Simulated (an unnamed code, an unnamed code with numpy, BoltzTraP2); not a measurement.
# RbO: band edges, effective masses and transport, part 2 of 3

Aim: where do the bands of RbO have their extrema, how heavy are electrons and holes, and what Seebeck coefficient follows?

unnamed code; DFT LDA, scalar-relativistic, plane waves, PAW.

So far, gap on the ground-state mesh (eV): step 2 (a first look on a coarse mesh) 1.57; step 3 (relaxing cell and atoms, k-mesh 8×8×8, smearing width 0.02 eV) 1.76; step 9 (k-mesh 8×8×8, smearing width 0.01 eV, other band count) 1.76.

The database entry behind the starting cell has ideal inner coordinates that were not refined, so it need not match the best structure at ambient conditions.

## (10) Boltzmann transport at constant relaxation time (continued)

Rigid bands, constant relaxation time; rows that the mesh does not resolve are left out. Transport, by row, the first 40 of 48 rows:

```
T (K)  doping (cm^-3, + holes)  mu - E_VBM (eV)  S x (uV/K)  S y (uV/K)  S z (uV/K)  sigma/tau x (1/(Ω m s))  sigma/tau y (1/(Ω m s))  sigma/tau z (1/(Ω m s))  kappa_e/tau x (W/(m K s))  kappa_e/tau y (W/(m K s))  kappa_e/tau z (W/(m K s))  S² sigma/tau x (W/(m K² s))  S² sigma/tau y (W/(m K² s))  S² sigma/tau z (W/(m K² s))  R_H, B along z (cm³/C)  Lorenz number (1e-8 V²/K²)  conductivity mass (m_e)  minority/majority carriers  mean S with tau ~ 1/DOS (uV/K)
  300                 -1.00e21            2.076       -29.9       -29.3       -28.8                  4.37e19                  1.62e19                  4.07e19                    3.10e14                    1.17e14                    2.88e14                      3.91e10                      1.39e10                      3.37e10                -0.00567                        2.37                     0.84                    1.10e-36                           -17.4
  300                 -3.00e20            1.903         -74       -57.5       -72.7                  1.45e19                  6.43e18                  1.38e19                    9.56e13                    4.21e13                    9.09e13                      7.92e10                      2.13e10                      7.30e10                   -0.02                         2.2                    0.731                    2.90e-33                           -46.3
  300                 -1.00e20            1.825      -132.7      -117.7      -131.5                  4.95e18                  2.60e18                  4.78e18                    3.12e13                    1.47e13                    2.99e13                      8.72e10                      3.61e10                      8.27e10                 -0.0616                        2.05                    0.685                    1.80e-31                           -89.1
  300                 -3.00e19            1.774      -217.9      -206.1      -216.8                  1.50e18                  8.32e17                  1.46e18                    8.93e12                    4.36e12                    8.59e12                      7.13e10                      3.54e10                      6.86e10                  -0.207                        1.92                    0.668                    4.40e-30                          -168.4
  300                 -1.00e19            1.739      -306.4      -295.8      -305.4                  5.03e17                  2.82e17                  4.89e17                    2.91e12                    1.44e12                    2.81e12                      4.72e10                      2.47e10                      4.56e10                  -0.621                        1.87                    0.664                    5.10e-29                          -254.5
  300                 -3.00e18            1.705      -407.9      -397.7        -407                  1.51e17                  8.52e16                  1.47e17                    8.67e11                    4.29e11                    8.35e11                      2.51e10                      1.35e10                      2.43e10                   -2.07                        1.85                    0.662                    6.20e-28                            -355
  300                 -1.00e18            1.676      -501.9      -491.8        -501                  5.04e16                  2.84e16                  4.90e16                    2.88e11                    1.43e11                    2.78e11                      1.27e10                       6.88e9                      1.23e10                   -6.21                        1.85                    0.661                    5.70e-27                          -448.7
  300                 -1.00e17            1.617        -700        -690      -699.1                  5.04e15                  2.84e15                  4.90e15                    2.88e10                    1.43e10                    2.77e10                       2.47e9                       1.35e9                       2.40e9                   -62.1                        1.84                    0.661                    5.80e-25                          -646.7
  300                  1.00e17           0.1737       792.5       794.5       788.7                  8.60e14                  1.70e15                  1.27e15                     4.72e9                     9.45e9                     6.72e9                       5.40e8                       1.07e9                       7.92e8                    62.3                        1.82                     2.21                    5.80e-25                           742.2
  300                  1.00e18           0.1141       594.2       596.2       590.4                  8.59e15                  1.70e16                  1.27e16                    4.72e10                    9.45e10                    6.72e10                       3.03e9                       6.03e9                       4.44e9                    6.23                        1.82                     2.21                    5.80e-27                           543.9
  300                  3.00e18           0.0855       499.7       501.7       495.9                  2.58e16                  5.09e16                  3.82e16                    1.42e11                    2.84e11                    2.02e11                       6.44e9                      1.28e10                       9.39e9                    2.08                        1.82                     2.21                    6.40e-28                           449.6
  300                  1.00e19           0.0536       396.7       398.7       392.9                  8.58e16                  1.70e17                  1.27e17                    4.74e11                    9.49e11                    6.74e11                      1.35e10                      2.69e10                      1.96e10                   0.623                        1.83                     2.21                    5.60e-29                           346.9
  300                  3.00e19           0.0231         304       305.9       300.1                  2.57e17                  5.08e17                  3.79e17                    1.43e12                    2.87e12                    2.03e12                      2.37e10                      4.75e10                      3.42e10                   0.208                        1.85                     2.22                    5.70e-30                           255.1
  300                  1.00e20          -0.0153       206.9       208.8       202.9                  8.46e17                  1.68e18                  1.24e18                    4.88e12                    9.80e12                    6.89e12                      3.62e10                      7.32e10                      5.12e10                  0.0623                        1.91                     2.24                    3.90e-31                           160.7
  300                  3.00e20          -0.0631       129.1         131       124.5                  2.47e18                  4.93e18                  3.56e18                    1.52e13                    3.07e13                    2.11e13                      4.11e10                      8.46e10                      5.52e10                  0.0207                        2.04                     2.31                    2.00e-32                            87.7
  300                  1.00e21            -0.15        67.2        69.3        60.7                  7.52e18                  1.54e19                  1.03e19                    5.06e13                    1.04e14                    6.70e13                      3.40e10                      7.38e10                      3.79e10                 0.00613                        2.23                     2.55                    2.10e-34                            32.3
  600                 -1.00e21             2.07       -59.2       -57.5       -56.7                  4.29e19                  1.61e19                  3.98e19                    5.64e14                    2.20e14                    5.14e14                      1.50e11                      5.33e10                      1.28e11                -0.00569                        2.19                    0.856                    1.00e-18                           -35.3
  600                 -3.00e20            1.888      -128.1      -111.5      -126.1                  1.41e19                  6.00e18                  1.34e19                    1.65e14                    7.08e13                    1.55e14                      2.31e11                      7.46e10                      2.13e11                 -0.0198                        1.95                    0.758                    1.20e-16                           -90.9
  600                 -1.00e20            1.793      -207.9      -187.9      -205.9                  4.82e18                  2.26e18                  4.61e18                    5.39e13                    2.35e13                    5.08e13                      2.08e11                      8.00e10                      1.95e11                 -0.0608                        1.83                    0.723                    2.20e-15                          -159.4
  600                 -3.00e19            1.717      -305.1      -285.1      -303.1                  1.46e18                  7.14e17                  1.40e18                    1.60e13                    6.99e12                    1.51e13                      1.36e11                      5.80e10                      1.29e11                  -0.204                        1.78                     0.71                    3.20e-14                          -252.1
  600                 -1.00e19            1.655      -397.7      -377.8      -395.7                  4.87e17                  2.41e17                  4.68e17                    5.30e12                    2.32e12                    5.01e12                      7.71e10                      3.44e10                      7.34e10                  -0.613                        1.76                    0.706                    3.10e-13                          -343.4
  600                 -3.00e18            1.592      -500.7      -480.9      -498.7                  1.46e17                  7.27e16                  1.41e17                    1.59e12                    6.96e11                    1.50e12                      3.67e10                      1.68e10                      3.50e10                   -2.04                        1.75                    0.705                    3.60e-12                          -445.9
  600                 -1.00e18            1.534      -595.2      -575.4      -593.2                  4.88e16                  2.43e16                  4.69e16                    5.29e11                    2.32e11                    5.00e11                      1.73e10                       8.04e9                      1.65e10                   -6.13                        1.75                    0.705                    3.30e-11                          -540.2
  600                 -1.00e17            1.415      -793.5      -773.7      -791.5                  4.88e15                  2.43e15                  4.69e15                    5.29e10                    2.32e10                    5.00e10                       3.07e9                       1.45e9                       2.94e9                   -61.3                        1.75                    0.704                     3.30e-9                          -738.5
  600                  1.00e17           0.4049       887.6       890.6       876.7                  7.84e14                  1.58e15                  1.10e15                     8.65e9                    1.76e10                    1.04e10                       6.18e8                       1.25e9                       8.48e8                    62.2                        1.76                     2.44                     3.30e-9                             828
  600                  1.00e18           0.2858       689.2       692.2       678.3                  7.84e15                  1.58e16                  1.10e16                    8.65e10                    1.76e11                    1.04e11                       3.72e9                       7.57e9                       5.08e9                    6.22                        1.76                     2.44                    3.30e-11                           629.6
  600                  3.00e18           0.2289       594.6       597.6       583.7                  2.35e16                  4.74e16                  3.31e16                    2.60e11                    5.28e11                    3.11e11                       8.31e9                      1.69e10                      1.13e10                    2.07                        1.76                     2.44                    3.60e-12                             535
  600                  1.00e19           0.1662       491.1       494.1       480.2                  7.83e16                  1.58e17                  1.10e17                    8.66e11                    1.76e12                    1.04e12                      1.89e10                      3.85e10                      2.54e10                   0.622                        1.76                     2.44                    3.20e-13                           431.6
  600                  3.00e19            0.108       397.2       400.2       386.2                  2.34e17                  4.72e17                  3.29e17                    2.60e12                    5.29e12                    3.10e12                      3.70e10                      7.57e10                      4.91e10                   0.207                        1.77                     2.45                    3.50e-14                           337.8
  600                  1.00e20           0.0411       296.1       299.1       284.8                  7.74e17                  1.56e18                  1.08e18                    8.71e12                    1.77e13                    1.03e13                      6.79e10                      1.40e11                      8.77e10                  0.0621                        1.79                     2.47                    2.90e-15                           237.1
  600                  3.00e20          -0.0283       208.7       211.7       196.3                  2.27e18                  4.60e18                  3.12e18                    2.64e13                    5.36e13                    3.06e13                      9.88e10                      2.06e11                      1.20e11                  0.0206                        1.84                     2.54                    2.50e-16                           150.3
  600                  1.00e21          -0.1291       127.1       129.6       110.5                  6.96e18                  1.44e19                  9.09e18                    8.83e13                    1.78e14                    9.44e13                      1.13e11                      2.41e11                      1.11e11                  0.0061                        1.98                     2.78                    1.10e-17                            67.3
  900                 -1.00e21            2.058       -86.1       -83.5       -81.3                  4.16e19                  1.58e19                  3.83e19                    7.65e14                    2.99e14                    6.65e14                      3.09e11                      1.10e11                      2.53e11                -0.00572                        2.01                    0.883                    1.60e-12                             -52
  900                 -3.00e20            1.862        -167      -153.4      -163.8                  1.36e19                  5.61e18                  1.28e19                    2.23e14                    9.39e13                    2.02e14                      3.80e11                      1.32e11                      3.44e11                 -0.0198                         1.8                    0.791                    6.60e-11                          -125.4
  900                 -1.00e20            1.745      -253.7      -236.2      -250.6                  4.65e18                  2.03e18                  4.40e18                    7.29e13                    3.12e13                    6.66e13                      2.99e11                      1.13e11                      2.77e11                 -0.0602                        1.71                    0.763                    8.90e-10                          -205.5
  900                 -3.00e19             1.64      -354.2      -335.7      -351.2                  1.41e18                  6.31e17                  1.34e18                    2.17e13                    9.34e12                    1.99e13                      1.76e11                      7.11e10                      1.65e11                  -0.202                        1.68                    0.752                     1.10e-8                          -303.3
  900                 -1.00e19            1.551      -447.9      -429.1      -444.9                  4.70e17                  2.12e17                  4.47e17                    7.22e12                    3.11e12                    6.63e12                      9.43e10                      3.91e10                      8.84e10                  -0.606                        1.67                    0.749                     1.10e-7                          -396.1
  900                 -3.00e18            1.457      -551.3      -532.4      -548.4                  1.41e17                  6.39e16                  1.34e17                    2.17e12                    9.32e11                    1.99e12                      4.29e10                      1.81e10                      4.03e10                   -2.02                        1.67                    0.748                     1.20e-6                          -499.2
  900                 -1.00e18            1.371      -645.9        -627      -642.9                  4.70e16                  2.13e16                  4.47e16                    7.22e11                    3.11e11                    6.63e11                      1.96e10                       8.38e9                      1.85e10                   -6.07                        1.67                    0.747                     1.10e-5                          -593.7
  900                 -1.00e17            1.193      -843.8      -823.6      -840.7                  4.71e15                  2.14e15                  4.48e15                    7.61e10                    3.88e10                    7.12e10                       3.35e9                       1.45e9                       3.17e9                   -60.5                        1.83                    0.747                      0.0011                          -791.8
```

Mean of the diagonal. The Seebeck coefficient by p-type doping:

```
p-type doping (cm^-3)  300 K (μV/K)  600 K (μV/K)  900 K (μV/K)
               1.0e17           792           885           932
               1.0e18           594           687           745
               3.0e18           499           592           651
               1.0e19           396           488           547
               3.0e19           303           394           453
               1.0e20           206           293           351
               3.0e20           128           206           260
               1.0e21          65.7           122           169
```

Density of states against energy, zero at the valence-band maximum; read off at these points:

```
energy (eV)  density of states (states/eV/cell)
      -0.90                                   0
      -0.80                                15.2
      -0.70                                7.97
      -0.60                                8.18
      -0.56                                9.65
      -0.50                                7.49
      -0.40                                3.98
      -0.30                                1.70
      -0.20                                1.07
      -0.10                               0.621
       0.00                               0.059
       0.10                                   0
       0.20                                   0
       0.30                                   0
       0.40                                   0
       0.50                                   0
       0.60                                   0
       0.70                                   0
       0.80                                   0
       0.90                                   0
       1.00                                   0
       1.10                                   0
       1.20                                   0
       1.30                                   0
       1.40                                   0
       1.50                                   0
       1.60                                   0
       1.70                                   0
       1.80                               0.112
       1.90                               0.264
       2.00                               0.352
       2.10                                0.41
       2.20                                0.47
       2.30                               0.563
       2.40                               0.673
       2.50                               0.839
       2.60                                1.44
       2.70                                1.59
       2.80                                1.77
       2.90                                2.59
       2.92                                3.16
       3.00                                2.11
       3.10                                2.96
       3.20                                1.53
```

Settings: bands on 12×12×12 points, 1649 star functions (5 a point), sums on 60×77×81; no shift of the gap.

The thermal density-of-states mass of electrons, 1.1 mₑ, agrees with 1.0 mₑ from the curvature and the valley count.

(Continued in part 3 of 3.)

Source: calculation with the unnamed code with numpy.

Wall times in the study that this comes from, which may hold more runs than are used here (unnamed code, LDA), all on 2 threads of Arm Neoverse V2, shared host:

| run | runs | wall time |
| --- | --- | --- |
| SCF | 1 | 1.8 s |
| cell relaxation | 3 | 8.2 to 42 s each |
| SCF, dense-mesh levels and bands, from a saved state | 1 | 13 s |
| SCF and states at listed k-points, from a saved state | 3 | 4.3 to 10 s each |

[Launcher and loader lines and one remark on files are left out of these logs.]

[Logs are printed without paths, hosts, clocks, repeated set-up lines and the standing remarks that a program may print on its own settings, such as how far it seeks lower states.]

[Hosts, paths, dates, database ids (printed as entryN), source tags and the programs' standing remarks are cut or masked in the printed files.]
